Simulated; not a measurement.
**Quasiparticle gap of MoS2 (2H monolayer)**

Aim: the quasiparticle gap of MoS2 (2H monolayer), starting from PBEsol.

Program: an electronic-structure code. Level of theory: PBEsol, then G0W0 on it, plane waves, PAW. Results are calculated unless marked as measured.

**What was measured.**

- Gap 1.895 eV: optical gap, neutral A exciton PL peak; photoluminescence; 4 K; monolayer (pristine CVD-grown monolayer) (“Sulfur Vacancy Related Optical Transitions in Graded Alloys of MoxW1-xS2 Monolayers”, 2023, arxiv:2308.14990).

- Gap 2.16 ± 0.02 eV: quasiparticle gap from STS, corrected for modulation broadening; scanning tunnelling spectroscopy; 5 K; monolayer (CVD-grown monolayer on epitaxial graphene) on epitaxial graphene on SiC (“Quantum-Confined Electronic States arising from Moir'e Pattern of MoS2-WSe2 Hetero-bilayers”, 2017, arxiv:1712.00116).

- Gap 2.18 ± 0.005 eV: quasiparticle gap at K, A series, from Rydberg series fit; photocurrent spectroscopy with Keldysh exciton fit; 5 K; monolayer (hBN-encapsulated monolayer phototransistor) (“Excitons, trions and Rydberg states in monolayer MoS2 revealed by low temperature photocurrent spectroscopy”, 2020, arxiv:2004.02526).

- Gap 1.83 eV: direct optical gap from band-edge PL peak (excitonic); photoluminescence, 532 nm excitation; monolayer on SiO2/Si (“Analyzing Growth Kinematics and Fractal Dimensions of Molybdenum Disulfide Films”, 2020, arxiv:2012.05979).

- Gap 2.44 eV: quasiparticle gap onset from absorbance critical point analysis; optical absorbance, critical point analysis; 300 K; monolayer (exfoliated monolayer on SiO2/Si) on SiO2 (“Impact of intrinsic and extrinsic imperfections on the electronic and optical properties of MoS2”, 2019, arxiv:1905.01242).

This is a selection; 32 further reports are not listed.

## Step 1: The starting structure

The cell holds 3 atoms: 1 Mo and 2 S. Cell: a = 3.117 Å, b = 3.117 Å, c = 29.500 Å, α = 90.0°, β = 90.0°, γ = 120.0°. Vacuum lies along c.

The structure was relaxed with PBEsol-D3(BJ). The runs that relaxed it are not among those shown. The default PAW set here is soft_2. Its files were made with PBE. The Coulomb interaction is cut off across the vacuum.

## Step 2: The PBEsol band structure

The cheap functional maps the bands first; the places of the edges decide which points the dearer methods must see.

This step: DFT, PBEsol, plane waves, PAW.

File input.yaml:

```yaml
crystal:
  lattice:
    - [3.1166799325, 0.0, 0.0]
    - [-1.5583399662, 2.699123997, 0.0]
    - [0.0, 0.0, 29.5]
  atoms:
    - { symbol: Mo, position: [0.3333333333, 0.6666666667, 0.5] }
    - { symbol: S, position: [0.6666666667, 0.3333333333, 0.5530285341] }
    - { symbol: S, position: [0.6666666667, 0.3333333333, 0.4469714659] }
  periodic: [true, true, false]
kpoints:
  mp_grid: { grid: [9, 9, 1] }
  band_path:
    path:
      - [0, 0, 0]
      - [0.5, 0, 0]
      - [0.3333333333333, 0.3333333333333, 0]
      - [0, 0, 0]
    npoints: 10
hamiltonian:
  xc: pbesol
scf:
  occupations: { method: fermi_dirac, width: 0.02 }
  n_extra_bands: 5
output:
  eigenvalues: true
  write_density: true
  write_potential: true
  elf: true
  volumetric_format: npy
```

On the command line:

```sh
> dft run input.yaml --threads 3 --pin off --max-ram 92160MiB --backend cuda --events-out ev --progress --plain --runs-dir out --devices 1 --max-vram 13GiB
```

Numbers of over 12 decimals in the logs are rounded to 6 here.

The program printed:

```text
scf.n_extra_bands = 5 over 13 filled bands (N_el = 26.0): the run solves 18 bands
GPUs: using 1 of 1 available (devices: 1).
Engine: dft, x86_64-unknown-linux-gnu
Pseudopotentials: kind: paw
Pseudopotential: Mo, paw, valence charge 14, recommended cutoff 420 eV (normal), Mo.paw
Pseudopotential: S, paw, valence charge 6, recommended cutoff 420 eV (normal), S.paw
Functional definition: PBEsol
  exchange = pbesol_x
  correlation = pbesol_c
device memory: the entry about to start is reckoned to put 1.6 GiB on a device that reports 43.4 GiB free (of which the cap on the GPU budget leaves the run 13.0 GiB)
GPU FFT provider: cuFFT
GPU libraries: cuBLAS 13.8.2, cuFFT 12.4.0, cuSOLVER 12.3.4
Crystal: 3 atoms, lattice volume = 248.163 Å³
Basis set: ecut = 420 eV, 4803 PW (Γ)
Bands: 18, of which v1, the nominal top of the filled ones, is band 13 counted from 1 (12 counted from 0)
Symmetry: 12 space group operations
Space group: P-6m2 (ITA 187), of the structure as read, at distance tolerance 6.3e-5 Å
k-points: 12 of 81 (time reversal used)
Non-local potential: Mo, projectors of the file, l = 0: 3, l = 1: 2, l = 2: 2, l = 3: 1
Non-local potential: S, projectors of the file, l = 0: 2, l = 1: 2, l = 2: 2
PAW form: soft (Blöchl's): semilocal exchange-correlation on the pseudo side does not see the compensation charge
PAW frozen core: Mo, regenerated for the run's functional, and the local potential with it (the file was generated under x = pbe(κ = 0.804, μ = 0.219515), c = pbe(β = 0.066725))
PAW frozen core: S, regenerated for the run's functional, and the local potential with it (the file was generated under x = pbe(κ = 0.804, μ = 0.219515), c = pbe(β = 0.066725))
PAW one-centre angular grid: Mo, 590 points (default); XC on 64 Gauss nodes
PAW one-centre angular grid: S, 110 points (default); XC on 64 Gauss nodes
Initial density: superposition of atomic densities (neutral atoms: chi_scale 0, normalization atom), corrected by the library's trained network
Initial wavefunctions: pseudopotential atomic-orbital guess
GPU buffer pool allocated for 115200 grid points (all kernels)
GPU transforms: local potential and band sums: pruned to the plane-wave sphere, on 24×24×200
Functional: x = pbesol(κ = 0.804, μ = 0.123457), c = pbesol(β = 0.046)
SCF iter   1: F=—  HF=-6670.133621 eV  |F-HF|=—  |Δ(HF+E_count)|=         —  Δρ=3.44e-3  dr2=4.02e-2  ethr=1.77e-3  ⟨swp⟩=17.5  Hψ=2353  notcnv=0
preconditioner: auto → none  [insulator: Δε(μ)=1.896 eV  Ē_g=9.005 eV  σ=0.020 eV  W_gap=1.00  n_scr=16 (ndim 8)  ℏωp=10.0 eV  f_vac=0.761  D(μ)=0.00/eV (n_scr^D=0)  ε∞_Penn≈2.2]
SCF iter   2: F=—  HF=-6670.157438 eV  |F-HF|=—  |Δ(HF+E_count)|=   2.38e-2  Δρ=4.62e-3  dr2=1.67e-1  ethr=1.55e-4  ⟨swp⟩=4.8  Hψ=664  notcnv=0  defer=12
SCF iter   3: F=—  HF=-6670.135271 eV  |F-HF|=—  |Δ(HF+E_count)|=   2.22e-2  Δρ=1.33e-3  dr2=4.48e-3  ethr=1.55e-4  ⟨swp⟩=3.6  Hψ=423  notcnv=0  defer=12
SCF iter   4: F=—  HF=-6670.136458 eV  |F-HF|=—  |Δ(HF+E_count)|=   1.19e-3  Δρ=3.35e-4  dr2=1.74e-4  ethr=1.72e-5  ⟨swp⟩=2.6  Hψ=489  notcnv=0  defer=12
SCF iter   5: F=—  HF=-6670.136608 eV  |F-HF|=—  |Δ(HF+E_count)|=   1.51e-4  Δρ=6.23e-5  dr2=1.39e-5  ethr=6.70e-7  ⟨swp⟩=3.5  Hψ=460  notcnv=0  defer=12
SCF iter   6: F=—  HF=-6670.136608 eV  |F-HF|=—  |Δ(HF+E_count)|=   5.62e-7  Δρ=1.99e-5  dr2=1.89e-6  ethr=5.35e-8  ⟨swp⟩=2.8  Hψ=410  notcnv=0  defer=12
SCF iter   7: F=-6670.136608 eV  HF=-6670.136608 eV  |F-HF|=1.62e-8  |Δ(HF+E_count)|=   7.60e-8  Δρ=6.25e-6  dr2=7.81e-8  ethr=3.85e-10  ⟨swp⟩=13.4  Hψ=1233  notcnv=0
SCF 1 converged in 7 iterations: F = -6670.136608 eV  dr2 = 7.81e-8
  greatest PAW one-centre occupation: 0.999 electrons in one spin orbital (limit 2), on the Mo atom at site 0 (counted from 0), in its partial waves of l = 0
device memory: the entry about to start is reckoned to put 1.6 GiB on a device that reports 51.1 GiB free (of which the cap on the GPU budget leaves the run 13.0 GiB)
NSCF: frozen V_eff on 31 k-points, pencils in batches of 32, up to order 80
WARN: The output density's exchange-correlation potential varies sharply where the density is thin. Do not read a vacuum level from v_tot or v_xc, or from such a field of the output density. On a cell that repeats whose density bears no net charge and no dipole along the vacuum's axis use v_es (v_loc + v_h of the components); under efield.dipole_correction with no amplitude use v_es + v_field, which holds any externa [...]
SCF converged after 7 iterations
Free energy (F): -6670.136608 eV
Harris-Foulkes:  -6670.136608 eV  (|F-HF|=1.62e-8)
Internal energy: -6670.136608 eV  (E = F + TS)
E sigma→0 (E₀):  -6670.136608 eV
Fermi energy:    -4.988154 eV
--- Per-component energies (eV) ---
  E_band       = -576.456234
  E_kinetic    = 657.634585
  E_local      = -45021.510592  (includes V_loc(G=0)·N_el)
  E_nonlocal   = 201.463112
  E_hartree    = 22072.897801
  E_xc         = -376.064971
  E_vxc        = -405.045525  (∫ρ·V_xc dr)
  E_paw        = -4311.980102  (= ΣΔE_a)
  E_vpaw       = -154.814855  (= ΣTr[D̂ρ^β])
  E_aug_tail   = 0.000033  (compensation charges beyond the density's cutoff)
  E_ewald      = 20107.090329
  E_core_change = 0.333198  (= ΣΔE_core)
  E_smearing   = -0.000000  (= −TS)
  E_closure    = 0.000000  (closes the sum)
  Σ components = -6670.136608   (vs F -6670.136608, Δ=0.00e0)
--- Band table (eV; the first three rows and the last of 12) ---
  k-point 0: bands = [... 9 lower, -7.8757, -7.3524, -7.3524, -6.1021, -2.9844, -2.9844, -2.7225, -2.7225, ... 1 higher]
  k-point 1: bands = [... 9 lower, -8.3198, -7.6533, -7.0170, -6.1760, -3.2439, -3.1994, -2.9397, -2.6615, ... 1 higher]
  k-point 2: bands = [... 9 lower, -8.2603, -7.7791, -7.1946, -6.6075, -3.7532, -3.3441, -3.0273, -2.0570, ... 1 higher]
  k-point 11: bands = [... 9 lower, -9.5139, -8.9437, -8.1764, -5.9358, -4.0394, -2.9305, -2.1764, -0.7002, ... 1 higher]
```

It took 6.3 s on 1 × NVIDIA H100 80GB HBM3 (shared by 6 runs) with 3 threads of AMD EPYC 7R13 (Zen 3), shared host; peak memory 0.96 GiB; 4.3 s of CPU time.

Reading the cycles: dr2 is the Hartree energy of the density residual (eV), the measure of convergence; HF is the Harris–Foulkes estimate of the energy, which meets the free energy F at convergence.

Numbers from this step:

- filled bands: 13
- gap: 1.896 eV
- valence top at: K
- conduction bottom at: K
- least direct gap: 1.896 eV
- cell height: 29.5 Å
- thickness between outer atoms: 3.129 Å
- ionisation potential (top face): 5.936 eV
- electron affinity (top face): 4.039 eV

The gap is direct, at (0.333, 0.333, 0.000).

The electronic bands at the labelled points (eV, zero at the top of the highest nominally filled band):

```
  point  band 10  band 11  band 12  band 13  band 14  band 15  band 16  band 17
      Γ    -1.94    -1.42    -1.42    -0.17     2.95     2.95     3.21     3.21
halfway    -2.48    -1.68    -1.38    -0.82     2.18     2.51     3.05     4.01
      M    -3.20    -1.99    -0.83    -0.68     2.49     2.97     3.96     4.52
halfway    -3.25    -2.38    -1.97    -0.30     2.36     3.28     3.54     4.61
      K    -3.58    -3.01    -2.24     0.00     1.90     3.01     3.76     5.24
halfway    -3.31    -1.94    -1.03    -0.82     1.93     2.63     2.79     4.40
      Γ    -1.94    -1.42    -1.42    -0.17     2.95     2.95     3.21     3.21
```

Valence density in the ca plane at fractional y = 0.333, with atoms of S within 0.2 Å of it. It is the smooth field of the valence electrons, not physical close to the nuclei.

Values in units of 1e-1 e/Å³, 5 rows by 16 columns, each cell a mean:
```
0.0 0.0 0.0 0.0 0.0 0.2 3.7 9.2 4.9 5.1 9.2 3.5 0.2 0.0 0.0 0.0
0.0 0.0 0.0 0.0 0.0 0.3 6.2 7.3 5.7 5.9 7.3 5.9 0.2 0.0 0.0 0.0
0.0 0.0 0.0 0.0 0.0 0.2 3.7 9.2 5.0 5.2 9.2 3.6 0.2 0.0 0.0 0.0
0.0 0.0 0.0 0.0 0.0 0.1 0.9 3.1 5.4 5.3 3.0 0.9 0.1 0.0 0.0 0.0
0.0 0.0 0.0 0.0 0.0 0.1 0.8 2.9 5.2 5.1 2.8 0.8 0.1 0.0 0.0 0.0
```
Columns run along c (16.0 Å, from fractional 0.20 to 0.74 of the cell), rows up along a (3.1 Å). Atoms in or near the plane, at fractional coordinates: S at (0.55, 0.67), S at (0.45, 0.67).

ELF in the ca plane at fractional y = 0.333, with atoms of S within 0.2 Å of it. It is the smooth field of the valence electrons, not physical close to the nuclei.

Ten even steps from '0' (0.00) to '9' (0.95), each cell a mean:
```
00000000000000136888886312588898742000000000
00000000000001368997367523774599974100000000
00000000000001368995037523650299975200000000
00000000000000258997567423675699974100000000
00000000000000025788886322578888631000000000
00000000000000001234542232235542100000000000
00000000000000000001221243112110000000000000
00000000000000001345653222246653200000000000
```
Columns run along c (16.0 Å, from fractional 0.20 to 0.74 of the cell), rows up along a (3.1 Å). Atoms in or near the plane, at fractional coordinates: S at (0.55, 0.67), S at (0.45, 0.67).

[end of part 1 of 2]

[Paths, hosts, dates, memory and timing lines, banners, echoed tables and standing remarks are left out of the program output.]

[Logs are printed without paths, hosts, clocks, repeated set-up lines and the standing remarks that a program may print on its own settings, such as how far it seeks lower states.]

[Runs of the session that timed out or met a known fault of the program may be left out.]

[Cells called generated may have been cut or substituted from an entry of the Crystallography Open Database or the Materials Project.]

[Hosts, paths, dates, database ids (printed as entryN), source tags and the programs' standing remarks are cut or masked in the printed files.]
